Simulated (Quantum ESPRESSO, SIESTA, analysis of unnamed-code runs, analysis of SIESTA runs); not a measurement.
# CaF2 (Fm-3m):H_F, a ladder of methods on one cell (SIESTA), part 3 of 3

Question: at which Fermi levels does H_F in CaF2 (Fm-3m) change its charge, and how much of the answer depends on the k-points? The model is a cell of 81 host atoms with 1 F taken out and 1 H put in.

SIESTA 5.4.2; SIESTA numerical-orbital DFT, PBEsol, DZP basis, PseudoDojo 0.4.1 potentials converted to PSML; charged supercells in a uniform background, point-charge correction with alignment at far sites.

So far. Step 2 (Band edges): The gap at this level is 6.52 eV.

### Step 3. Relaxing each charge state (continued)

Level of this step: SIESTA numerical-orbital DFT, PBEsol, DZP basis, PseudoDojo 0.4.1 potentials converted to PSML; relaxation of all atoms of a defect supercell at fixed charge in a uniform background (SIESTA).

Valence density in the ac plane at fractional y = 0.417, through the centre, with atoms of F and H within 0.45 Å of it. It is the smooth field of the valence electrons, not physical close to the nuclei.

Ten steps, logarithmic in the rise over the least value, from '0' (0.0 e/Å³) to '9' (8.6 e/Å³), each cell a mean:
```
421111112454211111124542111111245
421000001244210000012442100000124
211000000012110000000121100000001
232100000012331000000123210000001
477631000024776310000247763100002
489973100014899731000148997310001
258985211212589852112125898521121
224554213442245542134432455421344
421121112454211211134542112111245
421000000233210000012442100000124
211000000011100000000121100000001
233100000001110000000123310000001
477631000012332100000247763100002
489973100012455310000148997310001
258985211111245421111125898521121
224554223442122221134432455422344
421121112454210110124542112111245
421000001244210000012443100000124
210000000012100000000121000000001
233100000012331000000123210000001
477631000024776310000247763100002
489973100014899731000148997310001
258985211212589852112125898521121
224554223442245542134422455421344
```
Columns run along a (11.7 Å), rows up along c (11.7 Å). Atoms in or near the plane, at fractional coordinates: F at (0.08, 0.08), F at (0.08, 0.42), F at (0.08, 0.75), F at (0.42, 0.08), H at (0.42, 0.42), F at (0.42, 0.75), F at (0.75, 0.08), F at (0.75, 0.42), F at (0.75, 0.75).

The states that were run, at one point at (¼, ¼, ¼), on 1 MPI rank of Arm Neoverse V1, shared host:

```
charge  moment (μB)    outcome  structures computed  largest displacement of a host atom from its site (Å)  lowest empty less highest filled level (eV)
     0            0  converged                    6                                                   0.02                                         4.81
    −1            1  converged                    6                                                   0.02                                         0.07
    +1            1  converged                    9                                                   0.21                                         2.30
```

Against the host's sites the lattice moves most at charge +1 (0.21 Å); the smallest move among the states is 0.02 Å.

### Step 4. Corrections and levels

A charged cell interacts with its images and the background. The point-charge term, screened by the static dielectric constant, takes that out, and the potential far from the defect is aligned with the host's. Chemical potentials: F (F2 molecule) and H (H2 molecule), run alike.

By state, in eV; the first energy still holds the atoms taken out or put in:

```
charge  moment (μB)  energy over the host, electrons at the valence top  point-charge term  potential shift at far sites  its spread  correction
    −1            1                                             662.027              0.247                         0.081       0.016       0.166
     0            0                                             655.273              0.000                             -           -       0.000
    +1            1                                             653.417              0.247                         0.054       0.032       0.301
```

Potentials at atomic sites for charge −1, some of the atoms; distances and the model charge refer to the site on which the defect was built:

```
atom  distance from that site (Å)  potential less the host's (eV)  point-charge model (eV)
Ca49                        2.400                          -0.006                    0.267
 F32                        2.750                          -0.012                    0.178
 F45                        3.898                          -0.036                    0.015
Ca16                        4.565                          -0.014                   -0.036
Ca64                        4.573                          -0.009                   -0.037
 F56                        4.777                          -0.066                   -0.045
Ca28                        6.000                          -0.012                   -0.069
 F35                        6.156                          -0.002                   -0.078
 F47                        6.160                           0.004                   -0.078
 F12                        6.748                          -0.005                   -0.083
```

Over the charge states the far sites scatter by a standard deviation of up to 0.03 eV about the model once its mean shift is taken off, which is the uncertainty of the alignment.

Chemical potentials of the elements' reference phases in the same program. Formation energies (elemental references), with the Fermi level at the valence top and at the conduction bottom (gap 6.52 eV):

```
charge  at valence top (eV)  at conduction bottom (eV)  correction included (eV)
    +1                 3.82                      10.34                      0.30
     0                 5.38                       5.38                      0.00
    −1                12.30                       5.78                      0.17
```

(Fermi level (eV), lowest formation energy (eV)): (0.00, 3.82), (0.59, 4.41), (1.18, 5.01), (1.78, 5.38), (2.37, 5.38), (2.96, 5.38), (3.56, 5.38), (4.15, 5.38), (4.74, 5.38), (5.34, 5.38), (5.93, 5.38), (6.52, 5.38)

So at this level: (+1/0) at 1.55 eV (1.86 without the correction) and (0/−1) at 6.92 eV (6.75 without the correction), in a gap of 6.52 eV. (0/−1) lies outside the gap, so the charge beyond is not the lowest at any Fermi level in the gap, within the error of the correction. At charge −1, 11 % of the majority spin lies within 4 Å of the centre, against 15 % for an even spread, which points to a carrier spread as in a band; the levels next to it are then no levels of a bound state.

### Step 5. SIESTA, PBEsol, DZP, 2×2×2

The k-points change from one point at (¼, ¼, ¼) to 2×2×2 shifted by half a step on the same structures. A defect state disperses through its periodic images, and a carrier in a host band fills it differently at other k-points; both move the energies of the states that hold these electrons.

defect.fdf reads:

```
SystemName                      Ca27HF53
SystemLabel                     defect
NumberOfSpecies                 3
NumberOfAtoms                   81
%block ChemicalSpeciesLabel
  1   20 Ca
  2    9 F
  3    1 H
%endblock ChemicalSpeciesLabel
LatticeConstant                 1.0 Ang
%block LatticeVectors
     0.000474000     8.266131000     8.266131000
     8.266131000     0.000474000     8.266131000
     8.266131000     8.266131000     0.000474000
%endblock LatticeVectors
AtomicCoordinatesFormat         Fractional
%block AtomicCoordinatesAndAtomicSpecies
     0.000323792     0.000010205     0.000277335  1
     0.247574008     0.247761894     0.247976396  2
[... 11 atom lines left out ...]
     0.263093559     0.570920753     0.570552361  2
[... 25 atom lines left out ...]
     0.327610750     0.327409919     0.327715521  1
[... 1 atom line left out ...]
     0.416484288     0.417428799     0.413890665  3
     0.328335084     0.327216963     0.683339653  1
[... 5 atom lines left out ...]
     0.328620290     0.683552512     0.327058043  1
[... 17 atom lines left out ...]
     0.683568968     0.327770633     0.327782489  1
[... 13 atom lines left out ...]
     0.750274401     0.749641904     0.749639727  2
%endblock AtomicCoordinatesAndAtomicSpecies
%block kgrid.MonkhorstPack
    2   0   0  0.50
    0   2   0  0.50
    0   0   2  0.50
%endblock kgrid.MonkhorstPack
XC.Functional                   GGA
XC.Authors                      PBEsol
PAO.BasisSize                   DZP
PAO.EnergyShift                 0.005 Ry
Mesh.Cutoff                     300 Ry
NetCharge                       1.0
Spin                            polarized
%block DM.InitSpin
    40   0.200
    42   0.200
    43   0.200
    49   0.200
    67   0.200
%endblock DM.InitSpin
Spin.Fix                        true
Spin.Total                      1.0
OccupationFunction              FD
ElectronicTemperature           0.01 eV
MaxSCFIterations                150
SCF.MustConverge                true
SCF.Mixer.Method                Pulay
SCF.Mixer.Weight                0.1
SCF.Mixer.History               10
SCF.DM.Tolerance                1.0e-4
SCF.H.Tolerance                 1.0e-3 eV
WriteForces                     true
Charge.Mulliken                 end
SaveRho                         true
SaveElectrostaticPotential      true
Charge.Hirshfeld                end
Charge.Voronoi                  end
```

Command:

```bash
OMP_NUM_THREADS=1 siesta defect.fdf > defect.out
```

Output:

```text
Version         : 5.4.2

                           ***********************
                           *  WELCOME TO SIESTA  *
                           ***********************

[...]
reinit: Reading from file defect.fdf

reinit: -----------------------------------------------------------------------
reinit: System Name: Ca27HF53
reinit: -----------------------------------------------------------------------
reinit: System Label: defect
reinit: -----------------------------------------------------------------------

[...]
initatom: Reading input for the pseudopotentials and atomic orbitals ----------
Species number:   1 Atomic number:   20 Label: Ca
Species number:   2 Atomic number:    9 Label: F
Species number:   3 Atomic number:    1 Label: H

[... pseudopotential checks and orbital generation ...]

prinput: Basis input

PAO.BasisType split

%block ChemicalSpeciesLabel
    1   20 Ca                      # Species index, atomic number, species label
    2    9 F                       # Species index, atomic number, species label
    3    1 H                       # Species index, atomic number, species label
%endblock ChemicalSpeciesLabel

%block PAO.Basis                 # Define Basis set
# WARNING: This information might be incomplete!
Ca                    4                    # Species label, number of l-shells
 n=3   0   1                         # n, l, Nzeta
   3.400
   1.000
 n=4   0   2                         # n, l, Nzeta
   9.113      6.702
   1.000      1.000
 n=3   1   1                         # n, l, Nzeta
   3.897
   1.000
 n=4   1   1                         # n, l, Nzeta
   9.113
   1.000
F                     2                    # Species label, number of l-shells
 n=2   0   2                         # n, l, Nzeta
   3.462      2.100
[...]
Max    0.034129    constrained
[...]
Stress tensor Voigt[x,y,z,yz,xz,xy] (kbar):       -5.95       -6.05       -6.10       -0.21       -0.26       -0.17
(Free)E + p*V (eV/cell)   -63952.7801
Target enthalpy (eV/cell)   -63957.0341
[...]
siesta: Final energy (eV):
siesta:  Band Struct. =  -13659.461702
siesta:       Kinetic =   33118.898725
siesta:       Hartree =   16648.821542
siesta:         Exch. =  -12326.623694
siesta:         Corr. =    -901.074758
siesta:   Exch.-corr. =  -13227.698453
siesta:  Ion-electron =  -66039.724537
siesta:       Ion-ion =  -34457.331352
siesta:         Total =  -63957.034074
siesta:      Fermi_up =      -8.721317
siesta:      Fermi_dn =      -8.714955
[...]
siesta: Stress tensor (static) (eV/Ang**3):
siesta:    -0.003716   -0.000105   -0.000164
siesta:    -0.000105   -0.003776   -0.000128
siesta:    -0.000164   -0.000128   -0.003806
[...]
siesta: Cell volume =       1129.534472 Ang**3
[...]
siesta: Pressure (static):
siesta:                Solid            Molecule  Units
siesta:           0.00004102          0.00004614  Ry/Bohr**3
siesta:           0.00376611          0.00423648  eV/Ang**3
siesta:           6.03396572          6.78758613  kBar
[...]
mulliken: Qtot =      321.000

[...]
mulliken: Qtot =      320.000

Mulliken Atomic Populations:
Atom #   charge [q] valence [e]      Sz [e]  Species
     1     1.296495    8.703505    0.000065  Ca
     2    -0.666014    7.666014    0.000493  F
     3    -0.648772    7.648772    0.000025  F
     4     1.306450    8.693550    0.000113  Ca
     5    -0.606349    7.606349    0.031554  F
[...]
7     1.296880    8.703120    0.000083  Ca
[...]
42    -0.213256    1.213256    0.859609  H
[...]
76     1.301773    8.698227    0.001223  Ca
[...]
79     1.305478    8.694522    0.000228  Ca
    80    -0.641925    7.641925    0.000154  F
    81    -0.651061    7.651061    0.000049  F
 Total     1.000000                1.000000

[...]
Job completed
```

Hardware: 1 MPI rank of Arm Neoverse V1, shared host.

On the kept structures the largest force at this level is 0.04 eV/Å, so they are close to rest here too.

At charge −1 filled and empty levels, counted over both spins and all k-points, touch or overlap: the last carrier shares a level or a band, or the held moment keeps an electron of one spin above an empty level of the other.

By state, in eV; the first energy still holds the atoms taken out or put in:

```
charge  moment (μB)  energy over the host, electrons at the valence top  point-charge term  potential shift at far sites  its spread  correction
    −1            1                                             662.356              0.247                         0.081       0.025       0.166
     0            0                                             655.283              0.000                             -           -       0.000
    +1            1                                             653.426              0.247                         0.054       0.032       0.301
```

Against the first level the gap goes from 6.52 to 6.52 eV, and the level that moves most, (0/−1), from 6.92 to 7.24 eV. Both gaps come from the dense mesh of the unit cell, so this step does not test the gap. At charge −1, 12 % of the majority spin lies within 4 Å of the centre, against 15 % for an even spread, which points to a carrier spread as in a band; the levels next to it are then no levels of a bound state.

### Step 6. Side by side

Gap and levels in eV, each above its own valence top:

```
           level of method   gap  (+1/0)  (0/−1)           runs
SIESTA, PBEsol, DZP, k = ¼  6.52    1.55    6.92    relaxations
SIESTA, PBEsol, DZP, 2×2×2  6.52    1.56    7.24  single points
```

Values below zero or above the gap of their row lie outside the gap.

Formation energies in eV with the Fermi level at the valence top and the elements as references, each run at its own level:

```
           level of method    +1     0     −1
SIESTA, PBEsol, DZP, k = ¼  3.82  5.38  12.30
SIESTA, PBEsol, DZP, 2×2×2  3.83  5.39  12.63
```

### Step 7. Outcome

- gap of the host (SIESTA, PBEsol): 6.52 eV
- largest shift of a level that keeps clear of the band edges, SIESTA, PBEsol, DZP, 2×2×2: 0.00 eV
- level (plus 1/0), SIESTA, PBEsol, DZP, k = ¼: 1.55 eV above the valence top
- level (plus 1/0), SIESTA, PBEsol, DZP, 2×2×2: 1.56 eV above the valence top

**Reading.** At the level trusted most (SIESTA, PBEsol, DZP, 2×2×2) the charge changes at 1.56 eV (+1/0) above the valence top, in a gap of 6.52 eV. Going to PBEsol, DZP, 2×2×2 moves the levels that keep clear of the band edges by at most 0.00 eV. (0/−1) reaches a band edge before or after the correction; the carrier may then sit in a band, where the point-charge correction doesn't apply and the value depends on how these k-points fill the band, which is not corrected here. Only the charges −1, 0 and +1 were placed; others may be stable too. SIESTA's default basis gives Ca no d functions, which their compounds' conduction bands and lattices need. Limits: PBEsol makes the gap too small and tends to spread out bound carriers; where a gas molecule sets a chemical potential or the host's formation energy, its binding is uncorrected.

[Logs are printed without paths, hosts, clocks, repeated set-up lines and the standing remarks that a program may print on its own settings, such as how far it seeks lower states.]

[Hosts, paths, dates, database ids (printed as entryN), source tags and the programs' standing remarks are cut or masked in the printed files.]

[For some hosts the program warned that the k-mesh of the response run may be too coarse for force constants and the static dielectric constant; such warnings are not shown here.]

[Charge tables in the logs are Mulliken or Hirshfeld populations, whose sizes and signs can differ; where basis functions stand at a vacancy, SIESTA counts their charge against the missing atom's valence.]

[In relaxation paths of CP2K, step 0 can be the structure after the first move, since the trajectory file begins there, and the last row can be the final structure solved once more.]

[This study's Quantum ESPRESSO runs used version 7.5.]
